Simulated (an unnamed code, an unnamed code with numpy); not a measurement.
# BAs: gap against V/V0, fitted and tested on a withheld row

System: BAs, 1 B and 1 As in the cell, space group F-43m. Cell as run: a = 3.382, b = 3.382, c = 3.382 Å, angles 60.0, 60.0, 60.0°, 2 atoms. From the study “BAs: band edges against volume”.

Method: DFT r2SCAN, spin-orbit coupling, plane waves, PAW; PAW set soft_1 (unnamed code). Settings shared by all rows: cutoff 500 eV, 8×8×8 k-mesh. A parabola through the 5 volumes nearest rest with the conduction minimum at Γ–X gives dE_g/dlnV = 1.00 eV at V/V0 = 1, and the pressures give a bulk modulus of 141 GPa there, so the gap moves by -7 meV/GPa. Semilocal functionals usually give gaps that are too small, and light masses that are too light along with them.

Symmetry fixes shape and sites; hole masses are thermal values and scatter by a few per cent.

The table, with one value held back:

| V/V0 | gap (eV) |
| --- | --- |
| 0.88 | 1.1691 |
| 0.91 | 1.2067 |
| 0.94 | 1.2421 |
| 0.96 | 1.2645 |
| 0.98 | 1.2859 |
| 1 | 1.3065 |
| 1.02 | 1.3261 |
| 1.04 | ? |
| 1.06 | 1.3625 |

**Question.** What gap should the row at V/V0 = 1.04 hold? Fit a suitable law to the other rows.

**Law.** While the same band edges bound the gap, it moves smoothly with the deformation; a parabola in u = ln(V/0.98) holds the slope and its change. In symbols, E_g = c0 + c1 u + c2 u², with gap in eV.

**Fit.** Least squares on 8 rows gives c0 = 1.2859, c1 = 1.02375 and c2 = -0.58273.

| V/V0 | u | computed | fit | computed − fit |
| --- | --- | --- | --- | --- |
| 0.88 | -0.10763 | 1.1691 | 1.16896 | 0.00014 |
| 0.91 | -0.074108 | 1.2067 | 1.20683 | -0.00013 |
| 0.94 | -0.041673 | 1.2421 | 1.24223 | -0.00013 |
| 0.96 | -0.020619 | 1.2645 | 1.26454 | -0.00004 |
| 0.98 | 0 | 1.2859 | 1.28590 | 0.00000 |
| 1 | 0.020203 | 1.3065 | 1.30634 | 0.00016 |
| 1.02 | 0.040005 | 1.3261 | 1.32592 | 0.00018 |
| 1.06 | 0.078472 | 1.3625 | 1.36265 | -0.00015 |

The slope at u = 0 is 1.02 eV per unit of ln V, the volume deformation potential of the gap.

**Prediction.** At V/V0 = 1.04, u = 0.059423, so the law predicts 1.34468 eV. The computed value is 1.3447 eV, within one unit of its last digit of the prediction. The row lies between fitted rows, so this is an interpolation. The miss is of the size of the rounding of the printed values.

Measured cost of this study's runs, whether or not they are used above (unnamed code, r2SCAN, spin-orbit, BAs, 2 atoms, cutoff 500 eV), all on 4 threads of Intel Xeon at 2.50GHz (Skylake/Cascade Lake), shared host:

| run | k-mesh | dense mesh | runs | wall time |
| --- | --- | --- | --- | --- |
| SCF | 6×6×6 | – | 1 | 5.3 s |
| cell relaxation | 8×8×8 | – | 2 | 31 to 52 s each |
| SCF | 8×8×8 | – | 9 | 14 to 19 s each |
| SCF, dense-mesh levels and bands, from a saved state | 8×8×8 | 16×16×16 | 7 | 30 to 38 s each |
| SCF and states at listed k-points, from a saved state | 8×8×8 | – | 22 | 14 to 29 s each |
| SCF, dense-mesh levels and bands, from a saved state | 8×8×8 | 14×14×14 | 2 | 30 to 32 s each |

Each time is that of one step. Some steps read the files of earlier runs, which need not all be listed here.

[Hosts, paths, dates, database ids (printed as entryN), source tags and the programs' standing remarks are cut or masked in the printed files.]
